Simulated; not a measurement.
# Ewald energy of body-centred cubic iron from the ion-sphere model, and its pressure

## What is wanted

A plane-wave calculation splits its total energy into parts, one of which is the Ewald term. A group that checks such an output for body-centred cubic iron needs to know whether that term has a sensible size, and whether the pressure belonging to it is one the metal feels. Both can be settled with a sphere and a pocket calculator.

## The model

In a periodic crystal the ion-ion, ion-electron and electron-electron energies each diverge at zero wave vector, $G=0$. The divergences cancel in a neutral cell, so the code drops them. What remains of the ion-ion part is the energy of point charges $Ze$ in a uniform background of opposite charge. Here $Z$ is the charge of the pseudo-ion, the nucleus with those electrons that the data set keeps frozen.

The one approximation is to replace the polyhedral Wigner-Seitz cell by a sphere of the same volume,

$$\frac{4\pi}{3}r_s^3=V_a .$$

Each sphere holds one ion and its share of background, so it is neutral and has no field outside. Interactions between spheres are neglected. This would be exact for separate spheres, but spheres of the full atomic volume overlap a little in the crystal.

Two energies are left. The ion sits at the centre of a uniform ball of charge $-Ze$, and the ball repels itself:

$$E_1=-\frac{3}{2}\,\frac{Z^2e^2}{4\pi\varepsilon_0 r_s},\qquad E_2=+\frac{3}{5}\,\frac{Z^2e^2}{4\pi\varepsilon_0 r_s}.$$

Their sum is

$$E=-\frac{9}{10}\,\frac{Z^2e^2}{4\pi\varepsilon_0 r_s}.$$

Since $r_s\propto V_a^{1/3}$, the energy goes as $V_a^{-1/3}$, and the pressure is

$$P=-\frac{dE}{dV_a}=\frac{E}{3V_a}.$$

## The working

| quantity | symbol | value | unit | origin |
| --- | --- | --- | --- | --- |
| volume an atom | $V_a$ | 10.836 | Å³ | computed [1] |
| valence charge of the Fe pseudo-ion | $Z$ | 16 | e | property of the data set used in the run |

[1] Computed: unnamed code, plane-wave PAW DFT, PBEsol; relaxation of a reference phase for chemical potentials.

Constants: $e^2/4\pi\varepsilon_0$ = 14.4 eV Å; 160.22 GPa per eV/Å³.

The volume comes from a relaxation whose starting structure was taken from the Crystallography Open Database.

The runs behind the computed values (settings):

| task | program | k mesh | cutoff | occupations | volume an atom (Å³) |
| --- | --- | --- | --- | --- | --- |
| relaxation | unnamed code | 19×19×19 | 420 eV | fermi-dirac 0.05 eV | 10.836 |

The functional and the settings reach the Ewald term only through this volume.

The radius of the sphere is

$$r_s=\left(\frac{3\times10.836\ \text{Å}^3}{4\pi}\right)^{1/3}=1.3728\ \text{Å}.$$

The attraction of the ion to its background is

$$E_1=-1.5\times\frac{16^2\times14.400\ \text{eV Å}}{1.3728\ \text{Å}}=-4028.0\ \text{eV},$$

and the self-energy of the background is

$$E_2=0.6\times\frac{16^2\times14.400\ \text{eV Å}}{1.3728\ \text{Å}}=1611.2\ \text{eV}.$$

Together they give, for each atom,

$$E=-4028.0\ \text{eV}+1611.2\ \text{eV}=-2416.8\ \text{eV}.$$

With 1 eV/Å³ = 160.22 GPa, the pressure is

$$P=\frac{-2416.8\ \text{eV}}{3\times10.836\ \text{Å}^3}\times160.22\ \frac{\text{GPa}}{\text{eV/Å}^3}=-11910\ \text{GPa}.$$

The negative sign means that this term pulls the crystal together.

| quantity | model | reference value | unit | model less reference |
| --- | --- | --- | --- | --- |
| electrostatic energy an atom, against the Ewald sum of the run | −2416.8 | −2405.9 (a) | eV | −11 (−0.5 %) |

(a) Full calculation, as in [1].

## The answer and its doubt

The ion-sphere energy lies 10.9 eV below the Ewald sum of the run, a miss of about half a per cent. The reference is the lattice sum for the same charges at the same volume, so the comparison tests the sphere and nothing else. Under uniform scaling the lattice sum also goes as $V_a^{-1/3}$, and the pressure therefore carries the same relative error.

As a statement about iron at its real density, the result is less certain. PBEsol tends to make the magnetic 3d metals too dense, by several per cent in volume. The energy changes by a third of that percentage and the pressure by four thirds of it.

The pressure is not one that the metal feels. Neutral atoms brought together have little electrostatic interaction until their electron clouds overlap, so the Hartree and ion-electron terms must cancel most of the pull. The kinetic and exchange-correlation energies of the electrons balance the rest. Nor does the term have a meaning alone: a data set that froze the 3s and 3p electrons would have half the ionic charge and, at the same volume, a quarter of the energy.

## What would do better

For the term itself, the Ewald sum is exact and costs almost nothing. It is indispensable when crystal structures are compared, because the sphere model gives all of them the same energy at a given volume. For a pressure that can be set against experiment, the stress must be computed from the total energy. The measurement to hold it against is the volume of iron under compression, found by X-ray diffraction.

## What the small miss says about iron

The potential inside one neutral sphere is

$$\phi(r)=\frac{Ze}{4\pi\varepsilon_0}\left(\frac{1}{r}-\frac{3}{2r_s}+\frac{r^2}{2r_s^3}\right),$$

which vanishes at $r=r_s$. Moving a little background charge across the surface, to turn the sphere into the true cell, therefore costs no energy to first order. This is why so crude a replacement does so well. The sign of the miss is fixed too: by the Lieb–Narnhofer bound, no arrangement of equal point charges in a uniform background can lie below the ion-sphere value.

The miss thus reflects the shape of the body-centred cell, which is the most nearly spherical of the lattice cells. It carries no information on the magnetism or the d-electron bonding of iron. Any element with this lattice would show the same relative miss, and a face-centred cubic one very nearly the same.

Measured cost: 44 s on 1 thread of Arm Neoverse V2, shared host (cell relaxation, PBEsol, spin-polarised, Fe, 1 atom, k-mesh 19×19×19, cutoff 420 eV).
